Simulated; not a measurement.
## GaP: the band gap under zero-point and thermal motion: cost of one run

DFT LDA, scalar-relativistic, plane waves, PAW. The cell holds 54 atoms.

Contents of input.yaml:

```yaml
crystal:
  lattice:
    - [0.0, 8.17575, 8.17575]
    - [8.17575, 0.0, 8.17575]
    - [8.17575, 8.17575, 0.0]
  atoms:
    - { symbol: Ga, position: [0.0, 0.0, 0.0] }
    - { symbol: Ga, position: [0.3333333333, 0.0, 0.0] }
    - { symbol: Ga, position: [0.6666666667, 0.0, 0.0] }
[... 45 atom lines left out ...]
    - { symbol: P, position: [0.25, 0.5833333333, 0.9166666667] }
    - { symbol: P, position: [0.5833333333, 0.5833333333, 0.9166666667] }
    - { symbol: P, position: [0.9166666667, 0.5833333333, 0.9166666667] }
    - { symbol: P, position: [0.25, 0.9166666667, 0.9166666667] }
    - { symbol: P, position: [0.5833333333, 0.9166666667, 0.9166666667] }
    - { symbol: P, position: [0.9166666667, 0.9166666667, 0.9166666667] }
kpoints:
  mp_grid: { grid: [2, 2, 2] }
hamiltonian:
  xc: lda
scf:
  occupations: { method: gaussian, width: 0.01 }
  n_extra_bands: 13
output:
  stress: true
  eigenvalues: true
  eigenstates:
    kpoints:
      - [0.0, 0.0, 0.0]
      - [0.0, 0.279825461, 0.279825461]
      - [0.279825461, 0.0, 0.279825461]
      - [0.279825461, 0.279825461, 0.0]
```

On the command line:

```sh
$ dft run input.yaml --threads 4 --pin off --max-ram 16384MiB --backend cpu --events-out ev --progress --plain --runs-dir out
```

The cutoff in use is 420 eV. For reference, a run of the same kind (16 atoms, 4 k-points, 80 bands and 6,303 plane waves; 7 SCF cycles) took 5.8 s and 0.88 GiB on the same hardware.

**Question.** How long does this run take on 4 threads of Arm Neoverse V2, shared host, and how much memory does it need?

A cutoff of 420 eV is a sphere of radius 10.5 Å⁻¹, so a cell of 1093 Å³ holds about V·G³/6π² = 21,360 plane waves. At two electrons a band, the 486 electrons need 243 bands, and 13 more are carried. Symmetry cuts the 2×2×2 mesh from 8 to 3 points. The run has 3 k-points, 256 bands and 21,331 plane waves. Taking the work of a cycle as k-points × spins × bands × plane waves, that is 8.1 times the reference, or 47 s at the reference's 7 cycles. The run needed as many. One copy of the wavefunctions takes 0.24 GiB at 16 bytes a coefficient, against 0.03 GiB in the reference; grids, projectors and work arrays come on top. Measured: about 86 s, with a peak of 6.8 GiB. The run took longer than the estimate, which leaves out the steps that grow as the square of the band count.

[Launcher and loader lines and one remark on files are left out of these logs.]

[Logs are printed without paths, hosts, clocks, repeated set-up lines and the standing remarks that a program may print on its own settings, such as how far it seeks lower states.]

[Hosts, paths, dates, database ids (printed as entryN), source tags and the programs' standing remarks are cut or masked in the printed files.]
